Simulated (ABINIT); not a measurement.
# How the form of the self-energy moves the gap of SiC (F-43m)

How much does the gap of SiC (F-43m) depend on the approximation to the self-energy?

Program: ABINIT 10.8.3. Level of theory: PBE and many-body steps on it, plane waves. Results are calculated unless marked as measured.

**What was measured.**

- Gap 2.39 eV: band gap at cryogenic temperature; bulk crystal (literature value) (quoted in “Silicon carbide diodes for neutron detection”, 2020, arxiv:2009.14696).

- Gap 2.4 eV: Tauc optical (indirect) gap of annealed polycrystalline 3C-SiC; UV-VIS spectroscopic ellipsometry, Tauc analysis; film (CVD ultrathin polycrystalline film, annealed, about 5 nm grains) (“On-Demand CMOS-Compatible Fabrication of Ultrathin Self-Aligned SiC Nanowire Arrays”, 2018, pmc:6267454).

This is a report of a sequence of runs, with most program output left out.

## (1) Set-up

It takes space group F-43m (No. 216, cubic). Conventional cell: a = 4.358 Å, b = 4.358 Å, c = 4.358 Å, α = 90.00°, β = 90.00°, γ = 90.00°. Si has 4 C at 1.89 Å nearest. Nearest to C lie 4 Si at 1.89 Å. Farther neighbours are not listed.

The cell and positions come from the Crystallography Open Database and are kept as given unless a step says otherwise.

## (2) Empty states on the mesh, 8×8×8 mesh, 186 bands

This step: ABINIT 10.8.3; DFT, PBE, plane waves, norm-conserving pseudopotentials.

The sums over transitions need many empty states on a uniform mesh; this step solves for them.

The input, run.abi:

```
acell 3*1.0 Angstrom
rprim 
  -0.000000000000 2.179000000000 2.179000000000
  2.179000000000 -0.000000000000 2.179000000000
  2.179000000000 2.179000000000 -0.000000000000
ntypat 2
znucl 14 6
natom 2
typat 1 2
xred 
  0.000000000000 0.000000000000 0.000000000000
  0.250000000000 0.250000000000 0.250000000000
pp_dirpath "pseudos"
pseudos "Si.upf, C.upf"
ecut 37
ngkpt 8 8 8
nshiftk 1
shiftk 0 0 0
kptopt 1
chksymbreak 0
irdden 1
istwfk *1
nband 186
prtvol 0
optdriver 6
gwr_task "HDIAGO"
paral_kgb 0
occopt 1
indata_prefix "in"
outdata_prefix "out"
tmpdata_prefix "tmp"
```

Launch:

```
$ OMP_NUM_THREADS=1 mpirun -n 8 abinit run.abi > log
```

Wall time 15 s (8 MPI ranks of Arm Neoverse V1, shared host); peak memory 1.5 GiB.

This step gave:

- gap: 1.361 eV
- k of the valence top: 0, 0, 0
- k of the conduction bottom: 0.5, 0.5, 0
- least direct gap: 4.553 eV
- k points computed: 29
- lowest point of the top converged band, above the valence top: 219.3889 eV

On this mesh the gap is 1.361 eV.

The density comes from a self-consistent run that is not shown.

## (3) Screening, 8×8×8 mesh, 178 bands, screening to 304.8 eV

The RPA dielectric matrix is built and inverted for each q.

This step: RPA screening on PBE, plane waves, norm-conserving pseudopotentials.

run.abi, as its differences from that of step 2:

```diff
@@ -20,10 +20,11 @@
 chksymbreak 0
-irdden 1
 istwfk *1
-nband 186
-prtvol 0
-optdriver 6
-gwr_task "HDIAGO"
-paral_kgb 0
 occopt 1
+irdwfk 1
+optdriver 3
+nband 178
+ecuteps 11.2
+inclvkb 2
+awtr 1
+symchi 1
 indata_prefix "in"
```

Run time: 3.4 min. Hardware: 8 MPI ranks; peak memory 2.8 GiB; 27 min of CPU time.

This step gave:

- ε∞ with local fields, on this mesh, along the program's q direction: 6.671
- the same without local fields: 7.311
- plasma frequency: 23.09 eV
- plane waves in the screening matrix: 259

Local fields lower ε∞ by 9 %.

## (4) G0W0, Godby-Needs plasmon pole

The self-energy is evaluated for the states that the input lists, and the levels follow from it, in one-shot runs by the linearised quasiparticle equation.

This step: G0W0 on PBE, plane waves, norm-conserving pseudopotentials.

run.abi, as its differences from that of step 3:

```diff
@@ -23,8 +23,17 @@
 irdwfk 1
-optdriver 3
+optdriver 4
 nband 178
+gwcalctyp 0
+ecutsigx 37
+symsigma 1
+nkptgw 2
+kptgw 
+  0.0000000000 0.0000000000 0.0000000000
+  0.5000000000 0.5000000000 0.0000000000
+bdgw 
+  2 8
+  3 6
 ecuteps 11.2
-inclvkb 2
-awtr 1
-symchi 1
+irdscr 1
+ppmodel 1
 indata_prefix "in"
```

Run time: 35 s. Hardware: 8 MPI ranks; peak memory 3 GiB; 4.6 min of CPU time.

This step gave:

| Item | Value |
| --- | --- |
| G0W0 gap on the points computed | 2.143 eV |
| starting gap on the mesh | 1.361 eV |
| k of the valence top | 0, 0, 0 |
| k of the conduction bottom | 0.5, 0.5, 0 |
| Z at the valence top | 0.792 |
| Z at the conduction bottom | 0.82 |
| least direct G0W0 gap on the computed points | 5.616 eV |

The gap on the mesh goes from 1.36 eV to 2.14 eV, a correction of +0.78 eV.

## (5) G0W0, Hybertsen-Louie plasmon pole

run.abi, as its differences from that of step 4:

```diff
@@ -37,3 +37,3 @@
 irdscr 1
-ppmodel 1
+ppmodel 2
 indata_prefix "in"
```

Elapsed: 34 s, on 8 MPI ranks; peak memory 2.8 GiB; 4.5 min of CPU time.

This step gave:

```yaml
g0w0_gap_on_the_points_computed: 2.279 eV
starting_gap_on_the_mesh: 1.361 eV
k_of_the_valence_top: 0, 0, 0
k_of_the_conduction_bottom: 0.5, 0.5, 0
z_at_the_valence_top: 0.815
z_at_the_conduction_bottom: 0.838
least_direct_g0w0_gap_on_the_computed_points: 5.752 eV
```

Against G0W0 in ABINIT (8×8×8 mesh, 178 bands, screening to 304.8 eV, Godby-Needs plasmon pole), the gap moves by +0.136 eV.

## (6) G0W0, von der Linden-Horsch plasmon pole

run.abi, as its differences from that of step 5:

```diff
@@ -37,3 +37,3 @@
 irdscr 1
-ppmodel 2
+ppmodel 3
 indata_prefix "in"
```

Run time: 14 s. Hardware: 8 MPI ranks; peak memory 2.6 GiB; 1.8 min of CPU time.

Numbers from this step:

- G0W0 gap on the points computed: 2.134 eV
- starting gap on the mesh: 1.361 eV
- k of the valence top: 0, 0, 0
- k of the conduction bottom: 0.5, 0.5, 0
- least direct G0W0 gap on the computed points: 5.682 eV

Against G0W0 in ABINIT (8×8×8 mesh, 178 bands, screening to 304.8 eV, Godby-Needs plasmon pole), the gap moves by −0.009 eV.

## (7) G0W0, Engel-Farid plasmon pole

run.abi, as its differences from that of step 6:

```diff
@@ -37,3 +37,3 @@
 irdscr 1
-ppmodel 3
+ppmodel 4
 indata_prefix "in"
```

Elapsed: 14 s, on 8 MPI ranks; peak memory 2.6 GiB; 1.8 min of CPU time.

This step gave:

| Quantity | Value |
| --- | --- |
| G0W0 gap on the points computed | 2.310 eV |
| starting gap on the mesh | 1.361 eV |
| k of the valence top | 0, 0, 0 |
| k of the conduction bottom | 0.5, 0.5, 0 |
| least direct G0W0 gap on the computed points | 5.765 eV |

Against G0W0 in ABINIT (8×8×8 mesh, 178 bands, screening to 304.8 eV, Godby-Needs plasmon pole), the gap moves by +0.167 eV.

## (8) One-shot Hartree-Fock

This step: one-shot Hartree-Fock on PBE, plane waves, norm-conserving pseudopotentials.

run.abi, as its differences from that of step 7:

```diff
@@ -24,4 +24,4 @@
 optdriver 4
-nband 178
-gwcalctyp 0
+nband 8
+gwcalctyp 5
 ecutsigx 37
@@ -35,5 +35,4 @@
   3 6
-ecuteps 11.2
-irdscr 1
-ppmodel 4
+ixc_sigma 40
+fftgw 31
 indata_prefix "in"
```

Launch:

```
$ OMP_NUM_THREADS=2 mpirun -n 4 abinit run.abi > log
```

It took 2.5 s on 4 MPI ranks; peak memory 0.16 GiB.

Numbers from this step:

| Quantity | Value |
| --- | --- |
| quasiparticle gap on the points computed | 8.056 eV |
| starting gap on the mesh | 1.361 eV |
| k of the valence top | 0, 0, 0 |
| k of the conduction bottom | 0.5, 0.5, 0 |
| least direct quasiparticle gap on the computed points | 12.47 eV |

Against G0W0 in ABINIT (8×8×8 mesh, 178 bands, screening to 304.8 eV, Godby-Needs plasmon pole), the gap moves by +5.913 eV.

## (9) Screening, 8×8×8 mesh, 178 bands, screening to 304.8 eV

This step: RPA screening on PBE, plane waves, norm-conserving pseudopotentials.

run.abi, as its differences from that of step 8:

```diff
@@ -23,16 +23,14 @@
 irdwfk 1
-optdriver 4
-nband 8
-gwcalctyp 5
-ecutsigx 37
-symsigma 1
-nkptgw 2
-kptgw 
-  0.0000000000 0.0000000000 0.0000000000
-  0.5000000000 0.5000000000 0.0000000000
-bdgw 
-  2 8
-  3 6
-ixc_sigma 40
-fftgw 31
+optdriver 3
+nband 178
+ecuteps 11.2
+inclvkb 2
+awtr 1
+symchi 1
+gwcalctyp 2
+nfreqre 16
+freqremax 40 eV
+nfreqim 8
+spmeth 1
+nomegasf 120
 indata_prefix "in"
```

Launch:

```
$ OMP_NUM_THREADS=1 mpirun -n 8 abinit run.abi > log
```

It took 8.4 min on 8 MPI ranks; peak memory 3.3 GiB.

This step gave:

| Item | Value |
| --- | --- |
| ε∞ with local fields, on this mesh, along the program's q direction | 6.836 |
| the same without local fields | 7.503 |
| plasma frequency | 23.09 eV |
| plane waves in the screening matrix | 259 |

## (10) G0W0, contour deformation

This step: G0W0 on PBE, plane waves, norm-conserving pseudopotentials.

run.abi, as its differences from that of step 9:

```diff
@@ -23,14 +23,17 @@
 irdwfk 1
-optdriver 3
+optdriver 4
 nband 178
+gwcalctyp 2
+ecutsigx 37
+symsigma 1
+nkptgw 2
+kptgw 
+  0.0000000000 0.0000000000 0.0000000000
+  0.5000000000 0.5000000000 0.0000000000
+bdgw 
+  2 8
+  3 6
 ecuteps 11.2
-inclvkb 2
-awtr 1
-symchi 1
-gwcalctyp 2
-nfreqre 16
-freqremax 40 eV
-nfreqim 8
-spmeth 1
-nomegasf 120
+irdscr 1
+gwmem 01
 indata_prefix "in"
```

Run time: 28 s. Hardware: 8 MPI ranks; peak memory 2.3 GiB.

This step gave:

```
G0W0 gap on the points computed              : 2.204 eV
starting gap on the mesh                     : 1.361 eV
k of the valence top                         : 0, 0, 0
k of the conduction bottom                   : 0.5, 0.5, 0
least direct G0W0 gap on the computed points : 5.610 eV
```

Against G0W0 in ABINIT (8×8×8 mesh, 178 bands, screening to 304.8 eV, Godby-Needs plasmon pole), the gap moves by +0.061 eV.

## (11) Screening, 8×8×8 mesh, 178 bands, screening to 304.8 eV

This step: RPA screening on PBE, plane waves, norm-conserving pseudopotentials.

run.abi, as its differences from that of step 10:

```diff
@@ -23,17 +23,11 @@
 irdwfk 1
-optdriver 4
+optdriver 3
 nband 178
-gwcalctyp 2
-ecutsigx 37
-symsigma 1
-nkptgw 2
-kptgw 
-  0.0000000000 0.0000000000 0.0000000000
-  0.5000000000 0.5000000000 0.0000000000
-bdgw 
-  2 8
-  3 6
 ecuteps 11.2
-irdscr 1
-gwmem 01
+inclvkb 2
+awtr 1
+symchi 1
+gwcalctyp 1
+nfreqre 0
+nfreqim 16
 indata_prefix "in"
```

Run time: 18 min. Hardware: 8 MPI ranks; peak memory 2.9 GiB; 2.3 h of CPU time.

This step gave:

* ε∞ with local fields, on this mesh, along the program's q direction: 6.671
* the same without local fields: 7.311
* plasma frequency: 23.09 eV
* plane waves in the screening matrix: 259

## (12) G0W0, analytic continuation

This step: G0W0 on PBE, plane waves, norm-conserving pseudopotentials.

run.abi, as its differences from that of step 11:

```diff
@@ -23,11 +23,19 @@
 irdwfk 1
-optdriver 3
+optdriver 4
 nband 178
+gwcalctyp 1
+ecutsigx 37
+symsigma 1
+nkptgw 2
+kptgw 
+  0.0000000000 0.0000000000 0.0000000000
+  0.5000000000 0.5000000000 0.0000000000
+bdgw 
+  2 8
+  3 6
 ecuteps 11.2
-inclvkb 2
-awtr 1
-symchi 1
-gwcalctyp 1
-nfreqre 0
-nfreqim 16
+irdscr 1
+nomegasi 12
+omegasimax 25 eV
+gwmem 01
 indata_prefix "in"
```

It took 29 s on 8 MPI ranks; peak memory 2.5 GiB; 3.8 min of CPU time.

This step gave:

```
G0W0 gap on the points computed              : 2.149 eV
starting gap on the mesh                     : 1.361 eV
k of the valence top                         : 0, 0, 0
k of the conduction bottom                   : 0.5, 0.5, 0
least direct G0W0 gap on the computed points : 5.694 eV
```

Against G0W0 in ABINIT (8×8×8 mesh, 178 bands, screening to 304.8 eV, Godby-Needs plasmon pole), the gap moves by +0.006 eV.

## (13) Side by side

Times are wall times on the hardware named with each run, good to a factor of about two. A run's time includes the screening step that it read.

| run | mesh | bands | screening cutoff (eV) | DFT gap (eV) | gap on the mesh (eV) | direct (eV) | ε∞ used | time |
| --- | --- | --- | --- | --- | --- | --- | --- | --- |
| G0W0, Godby-Needs plasmon pole | 8×8×8 | 178 | 304.8 | 1.361 | 2.143 | 5.616 | 6.67 | 4 min |
| G0W0, Hybertsen-Louie plasmon pole | 8×8×8 | 178 | 304.8 | 1.361 | 2.279 | 5.752 | 6.67 | 4 min |
| G0W0, von der Linden-Horsch plasmon pole | 8×8×8 | 178 | 304.8 | 1.361 | 2.134 | 5.682 | 6.67 | 3.7 min |
| G0W0, Engel-Farid plasmon pole | 8×8×8 | 178 | 304.8 | 1.361 | 2.310 | 5.765 | 6.67 | 3.7 min |
| one-shot Hartree-Fock | 8×8×8 | - | - | 1.361 | 8.056 | 12.471 | - | 2.5 s |
| G0W0, contour deformation | 8×8×8 | 178 | 304.8 | 1.361 | 2.204 | 5.610 | 6.84 | 8.9 min |
| G0W0, analytic continuation | 8×8×8 | 178 | 304.8 | 1.361 | 2.149 | 5.694 | 6.67 | 18 min |

## (14) Results

```json
{
 "G0W0, Godby-Needs plasmon pole": "2.143 eV",
 "G0W0, Hybertsen-Louie plasmon pole": "2.279 eV",
 "G0W0, von der Linden-Horsch plasmon pole": "2.134 eV",
 "G0W0, Engel-Farid plasmon pole": "2.310 eV",
 "one-shot Hartree-Fock": "8.056 eV",
 "G0W0, contour deformation": "2.204 eV",
 "G0W0, analytic continuation": "2.149 eV",
 "known limits": "not at the basis limit"
}
```

**Reading.** G0W0, Hybertsen-Louie plasmon pole: +0.136 eV against G0W0, Godby-Needs plasmon pole. G0W0, von der Linden-Horsch plasmon pole: −0.009 eV against G0W0, Godby-Needs plasmon pole. G0W0, Engel-Farid plasmon pole: +0.167 eV against G0W0, Godby-Needs plasmon pole. One-shot Hartree-Fock: +5.913 eV against G0W0, Godby-Needs plasmon pole. G0W0, contour deformation: +0.061 eV against G0W0, Godby-Needs plasmon pole. G0W0, analytic continuation: +0.006 eV against G0W0, Godby-Needs plasmon pole. Bare exchange alone opens the gap to 8.06 eV; against G0W0, correlation takes back 5.91 eV. Against experiment, by G0W0, Godby-Needs plasmon pole: the gap of 2.14 eV lies −0.25 eV from the measured 2.39 eV (kind not stated, quoted 2020); the gap of 2.14 eV lies −0.26 eV from the measured 2.4 eV (indirect, 2018). These are gaps on the mesh, at modest bands and cutoff. The calculation has static nuclei and no excitons; a measured gap holds zero-point and thermal motion, which mostly lowers it. Bands and cutoff are finite, so the gap is not at the basis limit. The miss can reach some tenths of an eV and take either sign; the mesh is an error of its own. In the G0W0 runs levels were corrected at 2 k points alone, so a gap called «on the mesh» is the least over those, and an edge elsewhere would be missed.

[Paths, hosts, dates, memory and timing lines, banners, echoed tables and standing remarks are left out of the program output.]

[Logs are printed without paths, hosts, clocks, repeated set-up lines and the standing remarks that a program may print on its own settings, such as how far it seeks lower states.]

[Runs of the session that timed out or met a known fault of the program may be left out.]

[Hosts, paths, dates, database ids (printed as entryN), source tags and the programs' standing remarks are cut or masked in the printed files.]

[G0W0 gaps are taken among the corrected bands and points alone; a level outside them can change the order at an edge.]

[Where the unnamed code stands beside ABINIT at settings called matched, ABINIT's density can come from a denser mesh and the files from another edition; pairs whose starting gaps differed by over 0.03 eV were left out, so agreement reads better than it is.]
